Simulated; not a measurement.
## VCl2O (model structure): convergence and level of theory in optics

How far do the settings move the optical read-outs of VCl2O (model structure)? The cell was made here by substitution or stacking, whether or not such a phase is known.

Calculated with an electronic-structure code; DFT, PBE+U, plane-wave PAW, default files, scalar-relativistic, independent-particle optical response without local fields.

**1. The structure**

The cell holds 4 atoms: 1 V, 2 Cl and 1 O. Cell: a = 4.779 Å, b = 3.408 Å, c = 30.379 Å, α = 90.0°, β = 90.0°, γ = 135.5°. All Br replaced by Cl in a single layer of VBr2O. Vacuum lies along c. The height across the vacuum is the one that the program set for its solve, not the one typed.

As a file:

```cif
data_structure
_symmetry_space_group_name_H-M 'P 1'
_symmetry_Int_Tables_number 1
_cell_length_a 4.7794
_cell_length_b 3.4084
_cell_length_c 30.3795
_cell_angle_alpha 90.000
_cell_angle_beta 90.000
_cell_angle_gamma 135.506
_cell_volume 346.83
loop_
_atom_site_label
_atom_site_type_symbol
_atom_site_fract_x
_atom_site_fract_y
_atom_site_fract_z
_atom_site_occupancy
V1 V 0.00022 0.50013 0.32159 1
Cl2 Cl 0.00000 0.00000 0.26745 1
Cl3 Cl 0.00045 0.00025 0.37574 1
O4 O 0.50022 0.00013 0.32159 1
```

**2. Relaxation**

Spectra hang on bond lengths, so the cell is first brought to its minimum.

This step: DFT, PBE+U, plane-wave PAW, default files, scalar-relativistic, relaxation.

File input.yaml:

```yaml
crystal:
  lattice:
    - [4.779367, 0.0, 0.0]
    - [-2.43126861, 2.38868902, 0.0]
    - [0.0, 0.0, 19.53960154]
  atoms:
    - { symbol: V, position: [0.00022274, 0.50012596, 0.5], spin: 2.0 }
    - { symbol: Cl, position: [0.0, 0.0, 0.41581846] }
    - { symbol: Cl, position: [0.00044548, 0.00025193, 0.58418154] }
    - { symbol: O, position: [0.50022274, 0.00012596, 0.5] }
  periodic: [true, true, false]
magnetization:
  spin_polarized: true
kpoints:
  mp_grid: { grid: [8, 11, 1] }
scf:
  occupations: { method: fermi_dirac, width: 0.05 }
hamiltonian:
  xc: pbe
  pseudopotentials: { kind: paw }
  hubbard: [{ species: V, l: d, u_eff: 3.25 }]
output:
  forces: true
  stress: true
relax:
  f_tol: 0.02
  max_steps: 50
  cell: {}
```

Run with:

```sh
> dft run input.yaml --threads 4 --pin off --max-ram 8192MiB --backend cpu --events-out ev --progress --plain --runs-dir out
```

Numbers of over 12 decimals in the logs are rounded to 6 here.

What it wrote:

```text
[...]
cell:  # Å, volume = 386.6132 Å³
    - [5.044711, 0.100228, 0]
    - [-2.516156, 2.472676, 0]
    - [0, 0, 30.379495]
  atoms:
    - { symbol: V, position: [0.00022274, 0.500126, 0.321592] }
    - { symbol: Cl, position: [0.000222747, 0.000125735, 0.266936] }
    - { symbol: Cl, position: [0.000222733, 0.00012619, 0.376248] }
    - { symbol: O, position: [0.500223, 0.000125962, 0.321592] }
[key lines of the parts left out:]
SCF converged after 8 iterations
Magnetization: 1.0000 μB (17.0000 up, 16.0000 down)
Free energy (F): -5640.031669 eV
Fermi energy:    -7.029587 eV
P = ½ c Tr σ = 0.0349 N/m
```

The job ended after 84 s (4 threads of Intel Xeon 6975P-C (Granite Rapids), shared host; peak memory 1.4 GiB).

With the open boundary the program solves in a cell lengthened to 30.4 Å along the normal; volumes below are of that cell.

Step by step:

| step | energy less that of the first step (eV) | largest force component (eV/Å) | volume (Å³) |
| --- | --- | --- | --- |
| 1 | 0.0000 | 0.6791 | 346.83 |
| 2 | -0.5521 | 0.0837 | 368.08 |
| 3 | -0.6531 | 0.0322 | 382.25 |
| 4 | -0.6598 | 0.0384 | 385.47 |
| 5 | -0.6602 | 0.0043 | 384.91 |
| 6* | -0.6772 | 0.0043 | 384.91 |
| 7 | -0.6774 | 0.0009 | 386.61 |
| 8* | -0.6778 | 0.0009 | 386.61 |
| 8* | -0.6778 | 0.0009 | 386.61 |

Relaxation steps marked * repeat the geometry before them on a plane-wave basis chosen anew for their cell, so energy and pressure can jump there.

The run keeps the 2 symmetry operations that it works with, so distortions that break them were not tested.

| cell as run | before | after | change |
| --- | --- | --- | --- |
| a (Å) | 4.779 | 5.046 | +5.6 % |
| b (Å) | 3.408 | 3.528 | +3.5 % |
| γ (°) | 135.51 | 134.36 | -0.8 % |

The atoms that moved most (Å, along periodic axes as changes of fractional coordinates times the final cell, across vacuum about the mean position):

| atom | dx | dy | dz | length |
| --- | --- | --- | --- | --- |
| Cl2 | 0.001 | 0.000 | -0.016 | 0.016 |
| Cl3 | -0.001 | 0.000 | 0.016 | 0.016 |

The relaxed structure:

```xyz
4
Lattice="5.0447 0.1002 0.0000 -2.5162 2.4727 0.0000 0.0000 0.0000 30.3795" Properties=species:S:1:pos:R:3
V    -1.2573    1.2367    9.7698
Cl    0.0008    0.0003    8.1094
Cl    0.0008    0.0003   11.4302
O     2.5232    0.0504    9.7698
```

The relaxation ends with a largest force component of 8.5e-4 eV/Å.

**3. Spectrum**

With the density converged, the vertical transitions are summed over the zone.

This step: DFT, PBE+U, plane-wave PAW, default files, scalar-relativistic, independent-particle optical response without local fields.

File input.yaml:

```yaml
crystal:
  lattice:
    - [5.0447107702, 0.1002279413, 0.0]
    - [-2.5161561268, 2.4726759958, 0.0]
    - [0.0, 0.0, 18.32]
  atoms:
    - { symbol: V, position: [0.00022274, 0.5001259625, 0.5], spin: 2.0 }
    - { symbol: Cl, position: [0.0002227474, 0.0001257355, 0.4093658735] }
    - { symbol: Cl, position: [0.0002227326, 0.0001261895, 0.5906341265] }
    - { symbol: O, position: [0.50022274, 0.0001259625, 0.5] }
magnetization:
  spin_polarized: true
kpoints:
  mp_grid: { grid: [10, 10, 1] }
scf:
  occupations: { method: gaussian, width: 0.02 }
hamiltonian:
  xc: pbe
  pseudopotentials: { kind: paw }
  hubbard: [{ species: V, l: d, u_eff: 3.25 }]
output:
  optics:
    e_range: [0, 10]
    de: 0.05
    sigma: 0.1
    nscf_kmesh: { grid: [18, 18, 1] }
    bands: { spectra_wanted_up_to: 10 }
```

What it wrote:

```text
[...]
Crystal: 4 atoms, lattice volume = 233.143 Å³
Basis set: ecut = 420 eV, 4543 PW (Γ)
Bands: 22, of which v1, the nominal top of the filled ones, is band 17 counted from 1 (16 counted from 0)
[...]
k-points: 52 of 100
[...]
SCF 1 converged in 20 iterations: F = -5640.031867 eV  dr2 = 5.22e-12
[...]
SCF converged after 20 iterations
Magnetization: 1.0000 μB (17.0000 up, 16.0000 down)
[...]
Free energy (F): -5640.031867 eV
[...]
Fermi energy:    -3.447183 eV
[...]
(head of the table of spectra)
# eps_inf(xx yy zz) = 3.541231 3.569485 2.304311
# eps_inf_bands = all
# eps_inf_summed_bands(xx yy zz) = 3.460767 3.488896 2.215900
# eps_inf_completed(xx yy zz) = 3.541231 3.569485 2.304311
# k_sum = mesh_cells
# eps2_relative_error = 0.0008
# eps_inf_relative_error = 0.0043
# f_sum_n_eff(xx yy zz) = 16.599397 16.611036 15.587755 of n_electrons = 33.000000
# f_sum_n_eff_momentum_only(xx yy zz) = 17.359222 17.344271 16.940429
# n_bands = 37
# n_bands_set_by = photon_energy
# valid_up_to_ev = 13.479760
# evaluated_top_ev = 81.500000
# all_electron_strengths = true
# band_completion = completed
# lanczos_steps = 12
# wanted_up_to_ev = 10.000000
# change_inside_cells = 0.0021 (estimated)
```

It took 2 min on 4 threads; peak memory 4 GiB.

Numbers from this step:

```
magnetization                                         : 1.0000 μB
absolute magnetization                                : 1.474 μB
site moments                                          : 0.8536, -0.03135, -0.03135, -0.1321 μB
static polarisability along x                         : 3.705 Å
onset (0.5 % absorbance, or the direct gap if higher) : 1.160 eV
strongest absorbance peak                             : 4.287 eV
peak absorbance                                       : 8.937 %
least direct gap on the mesh                          : 1.103 eV
bands summed                                          : 37
spectra valid up to                                   : 13.48 eV
program's estimate of the k-sum error in Im epsilon   : 0.08 %
electrons in the f-sum                                : 16.60
```

The absorbance of the free sheet has structure finer than the step of the table below, so its rows give means over 0.25 eV, whole bins alone (the curve runs from 0 to 10 eV). Peaks (eV: height): E ∥ x 1.950: 5.30, 2.950: 6.68, 4.300: 8.92, 4.750: 8.08, 5.850: 7.23, 6.300: 6.83, 9.400: 4.13; E ∥ y 1.950: 5.45, 2.950: 6.86, 4.300: 8.75, 4.750: 7.91, 5.850: 7.17, 6.300: 6.81, 9.400: 4.11.

The absorbance of the free sheet by photon energy; means over each step:

| photon energy (eV) | E ∥ x (%) | E ∥ y (%) |
| --- | --- | --- |
| 0.75 | 3.6e-5 | 3.4e-5 |
| 1.00 | 0.0780 | 0.0750 |
| 1.25 | 1.36 | 1.37 |
| 1.50 | 3.65 | 3.74 |
| 1.75 | 4.53 | 4.65 |
| 2.00 | 4.82 | 4.96 |
| 2.25 | 2.73 | 2.79 |
| 2.50 | 2.35 | 2.39 |
| 2.75 | 4.33 | 4.43 |
| 3.00 | 6.38 | 6.55 |
| 3.25 | 5.48 | 5.57 |
| 3.50 | 4.39 | 4.44 |
| 3.75 | 3.74 | 3.74 |
| 4.00 | 4.22 | 4.16 |
| 4.25 | 8.13 | 7.97 |
| 4.50 | 6.90 | 6.78 |
| 4.75 | 7.71 | 7.56 |
| 5.00 | 5.96 | 5.91 |
| 5.25 | 5.91 | 5.93 |
| 5.50 | 6.39 | 6.40 |
| 5.75 | 6.80 | 6.76 |
| 6.00 | 6.20 | 6.15 |
| 6.25 | 6.53 | 6.51 |
| 6.50 | 5.38 | 5.38 |
| 6.75 | 4.52 | 4.48 |
| 7.00 | 4.06 | 4.02 |
| 7.25 | 3.36 | 3.34 |
| 7.50 | 2.56 | 2.55 |
| 7.75 | 2.51 | 2.50 |
| 8.00 | 2.46 | 2.45 |
| 8.25 | 1.94 | 1.95 |
| 8.50 | 1.59 | 1.60 |
| 8.75 | 1.38 | 1.39 |
| 9.00 | 1.82 | 1.82 |
| 9.25 | 3.37 | 3.34 |
| 9.50 | 3.85 | 3.84 |
| 9.75 | 3.32 | 3.32 |

**4. Functional PBEsol**

Another local or semilocal functional on the same cell shows how much of the result is the choice of functional.

This step: DFT, PBEsol+U, plane-wave PAW, default files, scalar-relativistic, independent-particle optical response without local fields.

input.yaml: that of step 3 with these lines changed.

```diff
@@ -17,3 +17,3 @@
 hamiltonian:
-  xc: pbe
+  xc: pbesol
   pseudopotentials: { kind: paw }
```

What it wrote:

```text
[...]
Crystal: 4 atoms, lattice volume = 233.143 Å³
Basis set: ecut = 420 eV, 4543 PW (Γ)
Bands: 22, of which v1, the nominal top of the filled ones, is band 17 counted from 1 (16 counted from 0)
[...]
k-points: 52 of 100
[...]
SCF 1 converged in 17 iterations: F = -5568.797593 eV  dr2 = 5.84e-12
[...]
SCF converged after 17 iterations
Magnetization: 1.0000 μB (17.0000 up, 16.0000 down)
[...]
Free energy (F): -5568.797593 eV
[...]
Fermi energy:    -3.488226 eV
[...]
(head of the table of spectra)
# eps_inf(xx yy zz) = 3.645797 3.675402 2.327868
# eps_inf_bands = all
# eps_inf_summed_bands(xx yy zz) = 3.567083 3.596576 2.240105
# eps_inf_completed(xx yy zz) = 3.645797 3.675402 2.327868
# k_sum = mesh_cells
# eps2_relative_error = 0.0009
# eps_inf_relative_error = 0.0043
# f_sum_n_eff(xx yy zz) = 16.738442 16.750713 15.684625 of n_electrons = 33.000000
# f_sum_n_eff_momentum_only(xx yy zz) = 17.564451 17.539385 17.076827
# n_bands = 37
# n_bands_set_by = photon_energy
# valid_up_to_ev = 13.421968
# evaluated_top_ev = 81.200000
# all_electron_strengths = true
# band_completion = completed
# lanczos_steps = 12
# wanted_up_to_ev = 10.000000
# change_inside_cells = 0.0021 (estimated)
```

Wall time 1.9 min (4 threads); peak memory 4 GiB; 6.7 min of CPU time.

Read-outs, printed or worked out from the files:

| Quantity | Value |
| --- | --- |
| absolute magnetization | 1.504 μB |
| site moments | 0.8590, -0.03647, -0.03647, -0.1362 μB |
| static polarisability along x | 3.857 Å |
| onset (0.5 % absorbance, or the direct gap if higher) | 1.104 eV |
| strongest absorbance peak | 4.227 eV |
| peak absorbance | 8.670 % |
| least direct gap on the mesh | 1.039 eV |
| spectra valid up to | 13.42 eV |
| program's estimate of the k-sum error in Im epsilon | 0.09 % |
| electrons in the f-sum | 16.74 |

The absorbance of the free sheet, E ∥ x has structure finer than the step of the table below, so its rows give means over 0.5 eV, whole bins alone (the curve runs from 0 to 10 eV). Peaks (eV: height): base run 1.95: 5.30, 2.95: 6.68, 4.30: 8.92, 4.75: 8.08, 5.85: 7.23, 6.30: 6.83, 9.40: 4.13; functional PBEsol 1.90: 5.22, 2.95: 6.71, 4.25: 8.63, 4.80: 8.13, 5.75: 7.06, 6.25: 6.78, 9.35: 4.18.

The runs together, line E ∥ x. Table of absorbance of the free sheet, E ∥ x by photon energy; means over each step:

| photon energy (eV) | base run (%) | functional PBEsol (%) |
| --- | --- | --- |
| 0.5 | 0 | 0 |
| 1.0 | 0.216 | 0.394 |
| 1.5 | 3.40 | 3.62 |
| 2.0 | 4.38 | 4.26 |
| 2.5 | 2.63 | 2.77 |
| 3.0 | 5.92 | 6.02 |
| 3.5 | 4.45 | 4.43 |
| 4.0 | 4.92 | 5.59 |
| 4.5 | 7.55 | 6.47 |
| 5.0 | 6.31 | 6.63 |
| 5.5 | 6.39 | 6.62 |
| 6.0 | 6.45 | 6.08 |
| 6.5 | 5.53 | 5.65 |
| 7.0 | 4.04 | 4.17 |
| 7.5 | 2.66 | 2.89 |
| 8.0 | 2.40 | 2.62 |
| 8.5 | 1.59 | 1.76 |
| 9.0 | 1.99 | 2.54 |
| 9.5 | 3.69 | 3.78 |

The static polarisability goes from 3.70 to 3.86 Å, the least direct gap goes from 1.10 to 1.04 eV, the onset goes from 1.16 to 1.10 eV and the strongest peak goes from 4.29 to 4.23 eV, at about the same cost.

**5. Settings drawn wide**

A setting or two is moved away from the usual value to see whether the spectrum cares.

This step: DFT, PBE+U, plane-wave PAW, default files, scalar-relativistic, independent-particle optical response without local fields.

input.yaml: that of step 4 with these lines changed.

```diff
@@ -13,3 +13,3 @@
 kpoints:
-  mp_grid: { grid: [10, 10, 1] }
+  mp_grid: { grid: [10, 10, 1], shift: [0.5, 0.5, 0.0] }
 scf:
@@ -17,3 +17,3 @@
 hamiltonian:
-  xc: pbesol
+  xc: pbe
   pseudopotentials: { kind: paw }
```

What it wrote:

```text
[...]
Crystal: 4 atoms, lattice volume = 233.143 Å³
Basis set: ecut = 420 eV, 4543 PW (Γ)
Bands: 22, of which v1, the nominal top of the filled ones, is band 17 counted from 1 (16 counted from 0)
[...]
k-points: 50 of 100
[...]
SCF 1 converged in 21 iterations: F = -5640.031878 eV  dr2 = 3.90e-12
[...]
SCF converged after 21 iterations
Magnetization: 1.0000 μB (17.0000 up, 16.0000 down)
[...]
Free energy (F): -5640.031878 eV
[...]
Fermi energy:    -3.434704 eV
[...]
(head of the table of spectra)
# eps_inf(xx yy zz) = 3.541223 3.569477 2.304307
# eps_inf_bands = all
# eps_inf_summed_bands(xx yy zz) = 3.460760 3.488888 2.215896
# eps_inf_completed(xx yy zz) = 3.541223 3.569477 2.304307
# k_sum = mesh_cells
# eps2_relative_error = 0.0008
# eps_inf_relative_error = 0.0043
# f_sum_n_eff(xx yy zz) = 16.599405 16.611044 15.587760 of n_electrons = 33.000000
# f_sum_n_eff_momentum_only(xx yy zz) = 17.359233 17.344280 16.940432
# n_bands = 37
# n_bands_set_by = photon_energy
# valid_up_to_ev = 13.479766
# evaluated_top_ev = 81.500000
# all_electron_strengths = true
# band_completion = completed
# lanczos_steps = 12
# wanted_up_to_ev = 10.000000
# change_inside_cells = 0.0021 (estimated)
```

Run time: 1.9 min. Hardware: 4 threads; peak memory 4 GiB; 6.7 min of CPU time.

This step gave:

```
absolute magnetization                                : 1.474 μB
site moments                                          : 0.8536, -0.03135, -0.03135, -0.1321 μB
static polarisability along x                         : 3.705 Å
onset (0.5 % absorbance, or the direct gap if higher) : 1.160 eV
strongest absorbance peak                             : 4.287 eV
peak absorbance                                       : 8.937 %
least direct gap on the mesh                          : 1.103 eV
spectra valid up to                                   : 13.48 eV
program's estimate of the k-sum error in Im epsilon   : 0.08 %
electrons in the f-sum                                : 16.60
```

The absorbance of the free sheet, E ∥ x has structure finer than the step of the table below, so its rows give means over 0.25 eV, whole bins alone (the curve runs from 0 to 10 eV). Peaks (eV: height): base run 1.950: 5.30, 2.950: 6.68, 4.300: 8.92, 4.750: 8.08, 5.850: 7.23, 6.300: 6.83, 9.400: 4.13; settings drawn wide 1.950: 5.30, 2.950: 6.68, 4.300: 8.92, 4.750: 8.08, 5.850: 7.23, 6.300: 6.83, 9.400: 4.13.

The runs together, line E ∥ x. Absorbance of the free sheet, E ∥ x against photon energy; means over each step:

| photon energy (eV) | base run (%) | settings drawn wide (%) |
| --- | --- | --- |
| 0.75 | 3.6e-5 | 3.6e-5 |
| 1.00 | 0.0780 | 0.0780 |
| 1.25 | 1.36 | 1.36 |
| 1.50 | 3.65 | 3.65 |
| 1.75 | 4.53 | 4.53 |
| 2.00 | 4.82 | 4.82 |
| 2.25 | 2.73 | 2.73 |
| 2.50 | 2.35 | 2.35 |
| 2.75 | 4.33 | 4.33 |
| 3.00 | 6.38 | 6.38 |
| 3.25 | 5.48 | 5.48 |
| 3.50 | 4.39 | 4.39 |
| 3.75 | 3.74 | 3.74 |
| 4.00 | 4.22 | 4.22 |
| 4.25 | 8.13 | 8.13 |
| 4.50 | 6.90 | 6.90 |
| 4.75 | 7.71 | 7.71 |
| 5.00 | 5.96 | 5.96 |
| 5.25 | 5.91 | 5.91 |
| 5.50 | 6.39 | 6.39 |
| 5.75 | 6.80 | 6.80 |
| 6.00 | 6.20 | 6.20 |
| 6.25 | 6.53 | 6.53 |
| 6.50 | 5.38 | 5.38 |
| 6.75 | 4.52 | 4.52 |
| 7.00 | 4.06 | 4.06 |
| 7.25 | 3.36 | 3.36 |
| 7.50 | 2.56 | 2.56 |
| 7.75 | 2.51 | 2.51 |
| 8.00 | 2.46 | 2.46 |
| 8.25 | 1.94 | 1.94 |
| 8.50 | 1.59 | 1.59 |
| 8.75 | 1.38 | 1.38 |
| 9.00 | 1.82 | 1.82 |
| 9.25 | 3.37 | 3.37 |
| 9.50 | 3.85 | 3.85 |
| 9.75 | 3.32 | 3.32 |

The static polarisability stays at 3.70 Å, the least direct gap stays at 1.10 eV, the onset stays at 1.16 eV and the strongest peak stays at 4.29 eV, at about the same cost.

**6. Cost and result**

Times are for 4 threads of Intel Xeon 6975P-C (Granite Rapids), shared host. The series side by side:

| no. | run | static polarisability along x (Å) | least direct gap on the mesh (eV) | onset (0.5 % absorbance, or the direct gap if higher) (eV) | strongest absorbance peak (eV) | time | memory (GiB) |
| --- | --- | --- | --- | --- | --- | --- | --- |
| 1 | spectrum | 3.705 | 1.103 | 1.160 | 4.287 | 2 min | 4.0 |
| 2 | functional PBEsol | 3.857 | 1.039 | 1.104 | 4.227 | 1.9 min | 4.0 |
| 3 | settings drawn wide | 3.705 | 1.103 | 1.160 | 4.287 | 1.9 min | 4.0 |

**7. What came out**

```json
{
 "static polarisability along x": "3.70 Å",
 "onset (0.5 % absorbance, or the direct gap if higher)": "1.16 eV",
 "strongest absorbance peak": "4.29 eV",
 "peak absorbance": "8.94 %"
}
```

**Reading.** The static polarisability moves most in “functional PBEsol” (+4 %). It changes by under 1 % in “settings drawn wide”. In the base run the highest peak of the absorbance is 8.9 % of normally incident light, at 4.29 eV (E ∥ x, up to 10 eV). Across the runs of step 6 the static polarisability along x runs from 3.70 Å (settings drawn wide) to 3.86 Å (functional PBEsol). Excitons and phonon-assisted transitions are missing, and so are local fields. In the base run ε includes the program's bounded estimate of what the bands above those summed add. The magnetic state comes from one start and need not be the lowest. In the base run the cell is 18.3 Å high, and the in-plane polarisability is (ε − 1) times that height over 4π; a run in another cell uses its own height.

[Logs are printed without paths, hosts, clocks, repeated set-up lines and the standing remarks that a program may print on its own settings, such as how far it seeks lower states.]

[Hosts, paths, dates, database ids (printed as entryN), source tags and the programs' standing remarks are cut or masked in the printed files.]
